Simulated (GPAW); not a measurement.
**Energy-loss spectra of ScAl3 at finite momentum**

What would EELS show for ScAl3 at finite q?

Method: DFT, PBE, plane-wave PAW (GPAW data sets), scalar-relativistic, RPA, finite momentum transfer, in GPAW 26.7.0.

### 1. Starting point

The structure is cubic, space group Pm-3m (No. 221). Conventional cell: a = 4.088 Å, b = 4.088 Å, c = 4.088 Å, α = 90.00°, β = 90.00°, γ = 90.00°. Nearest to Sc lie 12 Al at 2.89 Å. Nearest to Al lie 8 Al at 2.89 Å and 4 Sc at 2.89 Å. Farther neighbours are not listed.

### 2. Ground state

First the ground state: is it a metal or has it a gap?

This step: DFT, PBE, plane-wave PAW (GPAW data sets), scalar-relativistic, ground state (GPAW 26.7.0).

gs.py reads:

```python
from ase import Atoms
from ase.dft.bandgap import bandgap
from gpaw import GPAW, PW, FermiDirac

atoms = Atoms(['Sc', 'Al', 'Al', 'Al'],
              cell=[[4.087806570000, 0.000000000000, 0.000000000000],
                    [0.000000000000, 4.087806570000, 0.000000000000],
                    [0.000000000000, 0.000000000000, 4.087806570000]],
              scaled_positions=[[0.000000000000, 0.000000000000, 0.000000000000],
                                [0.500000000000, 0.500000000000, 0.000000000000],
                                [0.000000000000, 0.500000000000, 0.500000000000],
                                [0.500000000000, 0.000000000000, 0.500000000000]],
              pbc=[True, True, True])
atoms.calc = GPAW(mode=PW(500), xc='PBE', kpts={'size': (6, 6, 6), 'gamma': True},
                  occupations=FermiDirac(0.05), maxiter=150, txt='gs.txt')
print('energy (eV)', atoms.get_potential_energy())
print('Fermi level (eV)', atoms.calc.get_fermi_level())
print('valence electrons', atoms.calc.get_number_of_electrons())
print('gap (eV)', bandgap(atoms.calc, output=None)[0])
print('direct gap (eV)', bandgap(atoms.calc, direct=True, output=None)[0])
atoms.calc.write('gs.gpw')
```

Run with:

```
$ OMP_NUM_THREADS=1 python gs.py
```

Numbers of over 12 decimals in the logs are rounded to 6 here.

The log of the run:

```text
__  _  _
 | _ |_)|_||  |
 |__||  | ||/\| - 26.7.0

Versions:
  Python: 3.12.14
  ASE:    3.29.0
  Numpy:  2.5.5
  Scipy:  1.18.1
  Libxc:  7.0.0

Input parameters:
  mode=PW(ecut=500.0),
  kpts=MonkhorstPack(size=(6, 6, 6), gamma=True),
  maxiter=150,
  occupations=Occupations(name='fermi-dirac', width=0.05, fixmagmom=False),
  xc=XC(name='PBE')

Diagonalizing LCAO Hamiltonian
Converting LCAO to pw mode
    .---------.
[...]
| band index |      eig [eV] | occ [0-2] |
|          0 |       -41.617 |     2.000 |
|        ... |               |           |
|          2 |       -20.321 |     2.000 |
|          3 |       -20.321 |     2.000 |
[...]
|         14 |        12.154 |     0.000 |
|         15 |        12.154 |     0.000 |

No gap
No difference between direct/indirect transitions

--- standard output ---
energy (eV) -17.687035
Fermi level (eV) 7.496605
valence electrons 20.0
gap (eV) 0.0
direct gap (eV) 0.0
[key lines of the parts left out:]
Converged in 10 steps
Free energy:     -17.695350
dipole moment: (-17.898878, -17.898878, -17.898878)  # |e|*Ang
```

Elapsed: 12 s, on 1 thread of Arm Neoverse V2, shared host; peak memory 0.16 GiB.

Numbers from this step:

| Quantity | Value |
| --- | --- |
| energy | -17.69 eV |
| Fermi energy | 7.497 eV |
| electrons | 20 |

There are states at the Fermi level within the smearing, so the occupations stay smeared.

### 3. Bands for the response

At the fixed density, many empty bands are solved on the mesh of the response, since the spectrum sums over them.

This step: DFT, PBE, plane-wave PAW (GPAW data sets), scalar-relativistic, bands at fixed density (GPAW 26.7.0).

nscf.py reads:

```python
from ase.dft.bandgap import bandgap
from gpaw import GPAW, FermiDirac

calc = GPAW('gs.gpw').fixed_density(kpts={'size': (11, 11, 11), 'gamma': True}, nbands=66, convergence={'bands': 60},
                                    occupations=FermiDirac(0.05), txt='nscf.txt')
print('gap (eV)', bandgap(calc, output=None)[0])
print('direct gap (eV)', bandgap(calc, direct=True, output=None)[0])
print('top band over the Fermi level (eV)', min(calc.get_eigenvalues(kpt=k)[59] for k in range(len(calc.get_ibz_k_points()))) - calc.get_fermi_level())
calc.write('full.gpw', mode='all')
```

Run with:

```
$ OMP_NUM_THREADS=1 python nscf.py
```

The log of the run:

```text
Diagonalizing LCAO Hamiltonian
Converting LCAO to pw mode
convergence criteria:
- Maximum integral of absolute [eigenst]ate change: 4e-08 eV^2 / valence electron
maximum number of iterations: 150

SCF iterations
|iter     |      energy | eigst |  dens |
|iter:   1||             | +4.01 |       |
|iter:   2||             | +2.71 |       |
|iter:   3||             | +1.67 |       |
[...]
|iter:  15||             | -6.88 |       |
|iter:  16||             | -7.22 |       |
|iter:  17||             | -7.54c|       |
SCF steps: 17
  __  _  _
 | _ |_)|_||  |
 |__||  | ||/\| - 26.7.0

Versions:
  Python: 3.12.14
  ASE:    3.29.0
  Numpy:  2.5.5
  Scipy:  1.18.1
  Libxc:  7.0.0

Input parameters:
  mode=PW(ecut=500.0),
  convergence={'bands': 60},
  gpts=array([24, 24, 24]),
  kpts=MonkhorstPack(size=(11, 11, 11), gamma=True),
  maxiter=150,
  nbands=66,
  occupations=Occupations(name='fermi-dirac', width=0.05, fixmagmom=False),
  parallel={},
  xc=XC(name='PBE')

--- standard output ---
gap (eV) 0.0
direct gap (eV) 0.0
top band over the Fermi level (eV) 34.196948
```

Elapsed: 3.1 min, on 1 thread; peak memory 0.28 GiB.

### 4. Loss at finite momentum

At finite momentum transfer the loss function −Im 1/ε shows plasmons and single-particle transitions.

This step: DFT, PBE, plane-wave PAW (GPAW data sets), scalar-relativistic, RPA, finite momentum transfer (GPAW 26.7.0).

eels.py reads:

```python
import numpy as np
from gpaw.response.df import DielectricFunction

df = DielectricFunction('full.gpw', frequencies={'type': 'nonlinear', 'domega0': 0.03, 'omega2': 8},
                        ecut=50,
                        eta=0.15,
                        nbands=60,
                        txt='df.txt')
for i, q_c in enumerate([[0.0909090909, 0.0000000000, 0.0000000000], [0.1818181818, 0.0000000000, 0.0000000000], [0.2727272727, 0.0000000000, 0.0000000000], [0.3636363636, 0.0000000000, 0.0000000000], [0.4545454545, 0.0000000000, 0.0000000000]]):
    df.get_eels_spectrum(xc='RPA', q_c=np.array(q_c), filename=f'eels_{i}.csv')
```

Run with:

```
$ OMP_NUM_THREADS=1 python eels.py
```

The log of the run:

```text
Using integrator: PointIntegrator
NonLinearFrequencyDescriptor(from 0.000 to 87.150 eV, 528 points)
Nonperiodic BCs:  [False False False]
Using integrator: PointIntegrator
NonLinearFrequencyDescriptor(from 0.000 to 87.150 eV, 528 points)
Nonperiodic BCs:  [False False False]
Using integrator: PointIntegrator

Calculating chi0 body with:
    Ground state adapter containing:
    Number of spins: 1
    Number of kpoints: 1331
    Number of irreducible kpoints: 56
    Number of completely occupied states: 8
    Number of partially occupied states: 12

    Linear response parametrization:
    q_c: [0.0909090909, 0.0, 0.0]
    Number of frequency points: 528
    Planewave cutoff: 50.0
    Number of bands: 60
    Number of planewaves: 57
    Broadening (eta): 0.15

Integrating chi0 body.

Symmetries of q_c:
    Direct symmetries (Uq -> q): 8
    Indirect symmetries (TUq -> q): 0
In total 8 allowed symmetries.

231 groups of equivalent kpoints. 82.644628% reduction.

Integral kind: spectral function
```

Wall time 3 min (1 thread); peak memory 0.34 GiB.

Numbers from this step:

```
centre of weight of the strongest loss peak in the window : 15.58 eV
```

The loss function −Im 1/ε(q,E) has structure finer than the step of the table below, so its rows give means over 1 eV, whole bins alone (the curve runs from 0 to 34.1 eV). Peaks (eV: height): q = 0.14 Å⁻¹ 15.6: 11.7; q = 0.28 Å⁻¹ 15.6: 10.7; q = 0.42 Å⁻¹ 16.0: 8.80; q = 0.56 Å⁻¹ 16.4: 7.88; q = 0.70 Å⁻¹ 17.1: 6.99.

The momentum lies along (1.00, 0.00, 0.00); shown as far as the bands summed reach, 34 eV; sum at mesh points, not converged in k. Table of loss function −Im 1/ε(q,E) by energy loss; means over each step:

```
energy loss (eV)  q = 0.14 Å⁻¹  q = 0.28 Å⁻¹  q = 0.42 Å⁻¹  q = 0.56 Å⁻¹  q = 0.70 Å⁻¹
               1        0.0226        0.0154        0.0146        0.0142        0.0122
               2        0.0350        0.0366        0.0315        0.0312        0.0339
               3        0.0516        0.0498        0.0551        0.0542        0.0553
               4        0.0712        0.0732        0.0729        0.0760        0.0762
               5        0.0676        0.0766        0.0827        0.0911         0.102
               6        0.0731        0.0807        0.0957         0.109         0.118
               7        0.0797        0.0864         0.104         0.126         0.138
               8        0.0890        0.0942         0.109         0.141         0.176
               9         0.115         0.116         0.127         0.148         0.178
              10         0.153         0.151         0.149         0.166         0.208
              11         0.213         0.214         0.211         0.224         0.267
              12         0.310         0.297         0.297         0.295         0.301
              13         0.531         0.508         0.491         0.427         0.401
              14          1.33          1.21         0.991         0.833         0.680
              15          6.22          4.78          3.25          2.03          1.32
              16          7.64          8.33          7.95          6.00          3.32
              17          1.75          2.24          3.62          5.54          6.22
              18         0.778         0.886          1.06          1.54          2.89
              19         0.362         0.395         0.491         0.715          1.13
              20         0.243         0.256         0.288         0.352         0.521
              21         0.157         0.168         0.186         0.225         0.322
              22         0.119         0.117         0.133         0.158         0.198
              23        0.0879         0.101         0.114         0.128         0.156
              24        0.0729        0.0790        0.0903         0.106         0.127
              25        0.0618        0.0666        0.0750        0.0849         0.102
              26        0.0598        0.0594        0.0656        0.0711        0.0784
              27        0.0623        0.0599        0.0631        0.0645        0.0698
              28        0.0915        0.0930        0.0903        0.0897        0.0928
              29         0.135         0.130         0.127         0.122         0.119
              30         0.166         0.159         0.155         0.144         0.135
              31         0.191         0.184         0.181         0.171         0.159
              32         0.165         0.167         0.166         0.164         0.163
              33         0.224         0.220         0.217         0.216         0.213
```

### 5. Results

| Item | Value |
| --- | --- |
| centre of weight of the strongest loss peak in the window (loss at finite momentum, q = 0.14 per Å) | 15.6 eV |

At q = 0.14 Å⁻¹ the loss function has distinct maxima near 15.6 eV. Loss at finite momentum: the centre of weight of the main loss peak, taken over the points above half height, moves from 15.6 eV at q = 0.14 Å⁻¹ to 17.0 eV at 0.70 Å⁻¹. Heights and fine structure depend on the k-mesh and the broadening typed. The window ends at 34 eV, and stronger loss can lie above it. 

[Machine, clock and banner lines and Python warnings are left out of the logs.]

[Logs are printed without paths, hosts, clocks, repeated set-up lines and the standing remarks that a program may print on its own settings, such as how far it seeks lower states.]

[Hosts, paths, dates, database ids (printed as entryN), source tags and the programs' standing remarks are cut or masked in the printed files.]
